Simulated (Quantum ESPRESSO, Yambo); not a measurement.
# Quasiparticle gap of CsI (Pm-3m) in Yambo, part 2 of 3

Wanted: ground state, empty states, screening and self-energy for CsI (Pm-3m).

Quantum ESPRESSO 7.5 and Yambo 5.3.0; PBE and many-body steps on it, plane waves. Known limits of the many-body steps: not at the basis limit; no spin-orbit coupling.

So far. Step 2 (Ground state): The gap is indirect, with the least direct gap 0.09 eV higher. Step 3 (Bands along the symmetry lines): The gap is 3.887 eV, as in the run before at this level.

## (4) Empty states on the mesh, 4×4×4 mesh, 157 bands

Level of this step: DFT, PBE, plane waves, norm-conserving pseudopotentials (Quantum ESPRESSO).

The sums over transitions need many empty states on a uniform mesh; this step solves for them.

The input, pw.in:

```
&control
  calculation = 'nscf'
  prefix = 'x'
  outdir = 'o'
  pseudo_dir = 'pseudo'
/
&system
  ibrav = 0
  nat = 2
  ntyp = 2
  ecutwfc = 76.0
  nbnd = 157
  force_symmorphic = .true.
/
&electrons
  conv_thr = 1e-9
  electron_maxstep = 80
  diago_full_acc = .true.
  diago_thr_init = 5e-6
/
ATOMIC_SPECIES
  Cs 132.91 Cs.upf
  I 126.9 I.upf
CELL_PARAMETERS angstrom
  4.5667000000 0.0000000000 0.0000000000
  0.0000000000 4.5667000000 0.0000000000
  0.0000000000 0.0000000000 4.5667000000
ATOMIC_POSITIONS crystal
  Cs 0.0000000000 0.0000000000 0.0000000000
  I 0.5000000000 0.5000000000 0.5000000000
K_POINTS automatic
  4 4 4 0 0 0
```

Command:

```console
$ OMP_NUM_THREADS=1 mpirun -n 4 pw.x -nk 4 -in pw.in > pw.out
```

The program printed:

```text
[banner, memory and clock lines left out]
Program PWSCF v.7.5 starts

     Atomic positions and unit cell read from directory:
     o/x.save/

     Message from routine setup:
     using ibrav=0 with symmetry is DISCOURAGED, use correct ibrav instead

     G-vector sticks info

     bravais-lattice index     =            0
     lattice parameter (alat)  =       8.6298  a.u.
     unit-cell volume          =     642.6937 (a.u.)^3
     number of atoms/cell      =            2
     number of atomic types    =            2
     number of electrons       =        34.00
     number of Kohn-Sham states=          157
     kinetic-energy cutoff     =      76.0000  Ry
     charge density cutoff     =     304.0000  Ry
     Exchange-correlation= PBE
                           (   1   4   3   4   0   0   0)

     celldm(1)=   8.629812  celldm(2)=   0.000000  celldm(3)=   0.000000
     celldm(4)=   0.000000  celldm(5)=   0.000000  celldm(6)=   0.000000

     crystal axes: (cart. coord. in units of alat)
               a(1) = (   1.000000   0.000000   0.000000 )
               a(2) = (   0.000000   1.000000   0.000000 )
               a(3) = (   0.000000   0.000000   1.000000 )

     reciprocal axes: (cart. coord. in units 2 pi/alat)
               b(1) = (  1.000000  0.000000  0.000000 )
               b(2) = (  0.000000  1.000000  0.000000 )
               b(3) = (  0.000000  0.000000  1.000000 )
     Pseudo is Norm-conserving + core correction, Zval =  9.0
     Generated using ONCVPSP code by D. R. Hamann
     Using radial grid of 2414 points,  8 beta functions with:
     Pseudo is Norm-conserving + core correction, Zval = 25.0
     Generated using ONCVPSP code by D. R. Hamann
     Using radial grid of 1188 points,  8 beta functions with:
     Cs                9.00   132.91000     Cs( 1.00)
     I                25.00   126.90000     I ( 1.00)

     48 Sym. Ops., with inversion, found

   Cartesian axes

     site n.     atom                  positions (alat units)
         1        Cs     tau(   1) = (   0.0000000   0.0000000   0.0000000  )
         2        I      tau(   2) = (   0.5000000   0.5000000   0.5000000  )

     number of k points=    10
                       cart. coord. in units 2pi/alat
        k(    1) = (   0.0000000   0.0000000   0.0000000), wk =   0.0312500
        k(    2) = (   0.0000000   0.0000000   0.2500000), wk =   0.1875000
        k(    3) = (   0.0000000   0.0000000  -0.5000000), wk =   0.0937500
[...]
k(    9) = (   0.2500000  -0.5000000  -0.5000000), wk =   0.1875000
        k(   10) = (  -0.5000000  -0.5000000  -0.5000000), wk =   0.0312500

     Dense  grid:    57555 G-vectors     FFT dimensions: (  48,  48,  48)

     The potential is recalculated from file :
     o/x.save/charge-density

     Starting wfcs are   18 randomized atomic wfcs +  139 random wfcs

     Band Structure Calculation

     End of band structure calculation

          k = 0.0000 0.0000 0.0000 (  7123 PWs)   bands (ev):

  -169.0728-115.9300-115.9300-115.9300 -38.3161 -38.3161 -38.3161 -38.3024
   -38.3024 -15.8789  -6.1663  -2.5761  -2.5761  -2.5761   4.4149   4.4149
     4.4149   8.3877   8.7083   8.7083  12.2976  12.2976  12.2976  14.7735
    14.7735  15.9352  15.9352  15.9352  16.8540  16.8540  16.8540  18.3279
[...]
[... 8 further rows ...]
[...]
70.9455  70.9456  71.3483  71.4613  71.4613

          k = 0.0000 0.0000 0.2500 (  7156 PWs)   bands (ev):

  -169.0728-115.9301-115.9300-115.9300 -38.3222 -38.3222 -38.3143 -38.3130
[...]
[... 8 further rows ...]
[...]
71.6306  71.6306  71.9773  72.0318  72.0512

          k = 0.0000 0.0000-0.5000 (  7224 PWs)   bands (ev):

  -169.0729-115.9302-115.9301-115.9301 -38.3354 -38.3354 -38.3275 -38.3273
[...]
38.3749  38.5163  39.2153  39.4885  40.0051  40.0051  40.6672  40.6672
     [... 8 further rows ...]
    70.7930  70.7930  70.8370  71.1224  71.4341  71.8787  72.2008  72.2330
    72.3418  72.3418  72.6305  72.6305  72.9211

          k = 0.0000 0.2500 0.2500 (  7179 PWs)   bands (ev):

     [... further k-points ...]

     highest occupied, lowest unoccupied level (ev):     4.5003    8.3877

     XML data file, pseudopotentials, collected wavefunctions
```

Elapsed: 37 s, on 4 MPI ranks of Arm Neoverse V1, shared host; peak memory 0.6 GiB; 2.5 min of CPU time.

Numbers from this step:

```yaml
gap: 3.887 eV
k_of_the_valence_top: 0, -0.5, -0.5
k_of_the_conduction_bottom: 0, 0, 0
least_direct_gap: 3.973 eV
k_points_computed: 10
lowest_point_of_the_top_converged_band_above_the_valence_top: 62.4554 eV
```

On this mesh the gap is 3.887 eV.

## (5) Conversion and set-up

This step: Yambo 5.3.0; conversion and set-up on PBE, plane waves, norm-conserving pseudopotentials.

The states are converted to the many-body program's format and the q mesh is built.

Command:

```console
$ (cd o/x.save; p2y > p2y.log; mv SAVE ../..); yambo > setup.log
```

The program printed:

```text
 Yambo, version 5.3.0

 [02] CORE Variables Setup
 =========================

  [02.01] Unit cells
  ==================

  Cell kind             :  CUB
  Atoms in the cell     :  Cs  I
  number of Cs atoms    :  1
  number of I  atoms    :  1

  List of atomic masses
  Mass of Cs    :  132.9100
  Mass of I     :  126.9000

  List of atomic coordinates    : [cc]
  Cs1       :  0.000000  0.000000  0.000000  order 1
  I1       :  4.314906  4.314906  4.314906  order 2

  Alat factors          :  8.629812  8.629812  8.629812 [a.u.]
  Direct lattice volume :  642.6937 [a.u.]
  Direct lattice vectors:  A[ 1 ]  A[ 2 ]  A[ 3 ]
   A[ 1 ]:  1.000000  0.000000  0.000000  [iru]
   8.629812  0.000000  0.000000  [cc]
   A[ 2 ]:  0.000000  1.000000  0.000000  [iru]
   0.000000  8.629812  0.000000  [cc]
   A[ 3 ]:  0.000000  0.000000  1.000000  [iru]
   0.000000  0.000000  8.629812  [cc]

  Recip. lattice volume :  0.385954 [a.u.]
  Recip. lattice vectors:  B[ 1 ]  B[ 2 ]  B[ 3 ]
   B[ 1 ]:  1.000000  0.000000  0.000000  [iku]
   0.728079  0.000000  0.000000  [cc]
   B[ 2 ]:  0.000000  1.000000  0.000000  [iku]
   0.000000  0.728079  0.000000  [cc]
   B[ 3 ]:  0.000000  0.000000  1.000000  [iku]
   0.000000  0.000000  0.728079  [cc]

  [02.02] Symmetries
  ==================

  Inversion symmetry    : yes
  Spatial inversion     : yes
  Inversion index       :  25
  K-space Time-reversal : no
  Magnetic symmetries   : no
  Group table correct   : yes
  Symmetries units      :  [cc]

   [S  1]:  1.000000  0.000000  0.000000  0.000000  1.000000  0.000000  0.000000  0.000000  1.000000
   [S  2]: -1.000000  0.000000  0.000000  0.000000 -1.000000  0.000000  0.000000  0.000000  1.000000
   [S  3]: -1.000000  0.000000  0.000000  0.000000  1.000000  0.000000  0.000000  0.000000 -1.000000
[...]
[... 36 further rows ...]
   [S 47]:  0.000000  1.000000  0.000000  0.000000  0.000000 -1.000000  1.000000  0.000000  0.000000
   [S 48]:  0.000000 -1.000000  0.000000  0.000000  0.000000  1.000000  1.000000  0.000000  0.000000

  [02.03] Reciprocal space
  ========================

  nG shells         :   480
  nG charge         :   57555
  nG WFs            :   8816
  nC WFs            :   7224
  G-vecs. in first 48 shells:  [ Number ]
     1    7   19   27   33   57   81   93  123
    147   171   179   203   251   257   305   341   365
    389   437   461   485   515   587   619   691   739
[...]
1575  1647  1743
  ...
  Shell energy in first 48 shells:  [ mHa ]
[...]
8481.59      8746.63      9011.68      9276.73      9541.78      9806.83      10071.9      10602.0      10867.0
    11132.1      11397.1      11662.2      11927.2      12192.3      12722.4      12987.4      13252.5      13517.5
    13782.6      14047.6      14312.7
  ...

  [02.04] K-grid lattice
  ======================

  Compatible Grid is   : 3D
[...]
BZ  K-points                                      :   64

  K/Q-points units:
  rlu = crystal or reduced units; cc = cartesian coordinates; iku = interal k-units

  K [ 1]         [rlu]:  0.000000  0.000000  0.000000
         WF components:   7123
  K [ 2]         [rlu]:  0.000000  0.000000  0.250000
         WF components:   7156
  K [ 3]         [rlu]:  0.000000  0.000000 -0.500000
         WF components:   7224
[...]
K [ 8]         [rlu]:  0.250000  0.250000 -0.500000
[...]
K [ 9]         [rlu]:  0.250000 -0.500000 -0.500000
         WF components:   7180
  K [10]         [rlu]: -0.500000 -0.500000 -0.500000
         WF components:   7208

  [02.05] Energies & Occupations
  ==============================

  [X] === General ===
  [X] Electronic Temperature                        :  0.000000  0.000000 [eV K]
  [X] Bosonic    Temperature                        :  0.000000  0.000000 [eV K]
  [X] Finite Temperature mode                       : no
  [X] El. density                                   :  0.35700E+24 [cm-3]
  [X] Fermi Level                                   :  4.500338 [eV]

  [X] === Gaps and Widths ===
  [X] Conduction Band Min                           :  3.887360 [eV]
  [X] Valence Band Max                              :  0.000000 [eV]
  [X] Filled Bands                                  :  17
  [X] Empty Bands                                   :   18  157
  [X] Direct Gap                                    :  3.972814 [eV]
  [X] Direct Gap localized at k                     :  1
  [X] Indirect Gap                                  :  3.887360 [eV]
  [X] Indirect Gap between kpts                     :   6   1
  [X] Last valence band width                       :  1.295029 [eV]
  [X] 1st conduction band width                     :  3.311567 [eV]

  E @ K [ 1]:  [eV]
  -173.5731 -120.4303 -120.4303 -120.4303  -42.8164  -42.8164  -42.8164  -42.8027
  -42.80275 -20.37925 -10.66662  -7.07644  -7.07644  -7.07644  -0.08545  -0.08545
   -0.08545   3.88736   4.20800   4.20800   7.79727   7.79727   7.79727  10.27317
[...]
occ @ K [ 1]
[...]
E @ K [ 2]:  [eV]
[...]
occ @ K [ 2]
[...]
E @ K [ 3]:  [eV]
[...]
occ @ K [ 3]
[...]
E @ K [ 8]:  [eV]
[...]
occ @ K [ 8]
[...]
E @ K [ 9]:  [eV]
[...]
occ @ K [ 9]
[...]
E @ K [10]:  [eV]
[...]
occ @ K [10]
[...]
0.000000  0.000000  0.000000  0.000000  0.000000  0.000000  0.000000  0.000000
   0.000000  0.000000  0.000000  0.000000  0.000000  0.000000  0.000000  0.000000

 [03] Transferred momenta grid and indexing
 ==========================================

 IBZ Q-points                                      :  10
 BZ  Q-points                                      :   64

 K/Q-points units:
 rlu = crystal or reduced units; cc = cartesian coordinates; iku = interal k-units

 Q [ 1]         [rlu]:  0.000000  0.000000  0.000000
 Q [ 2]         [rlu]:  0.000000  0.000000  0.250000
 Q [ 3]         [rlu]:  0.000000  0.000000 -0.500000
[...]
Q [ 8]         [rlu]:  0.250000  0.250000 -0.500000
 Q [ 9]         [rlu]:  0.250000 -0.500000 -0.500000
 Q [10]         [rlu]: -0.500000 -0.500000 -0.500000

  [03.01] X indexes
  =================

   [03.01.01] Sigma indexes
   ========================

 [06] Game Over & Game summary
```

(Continued in part 3 of 3.)

[Paths, hosts, dates, memory and timing lines, banners, echoed tables and standing remarks are left out of the program output.]

[Logs are printed without paths, hosts, clocks, repeated set-up lines and the standing remarks that a program may print on its own settings, such as how far it seeks lower states.]

[Runs of the session that timed out or met a known fault of the program may be left out.]

[Hosts, paths, dates, database ids (printed as entryN), source tags and the programs' standing remarks are cut or masked in the printed files.]
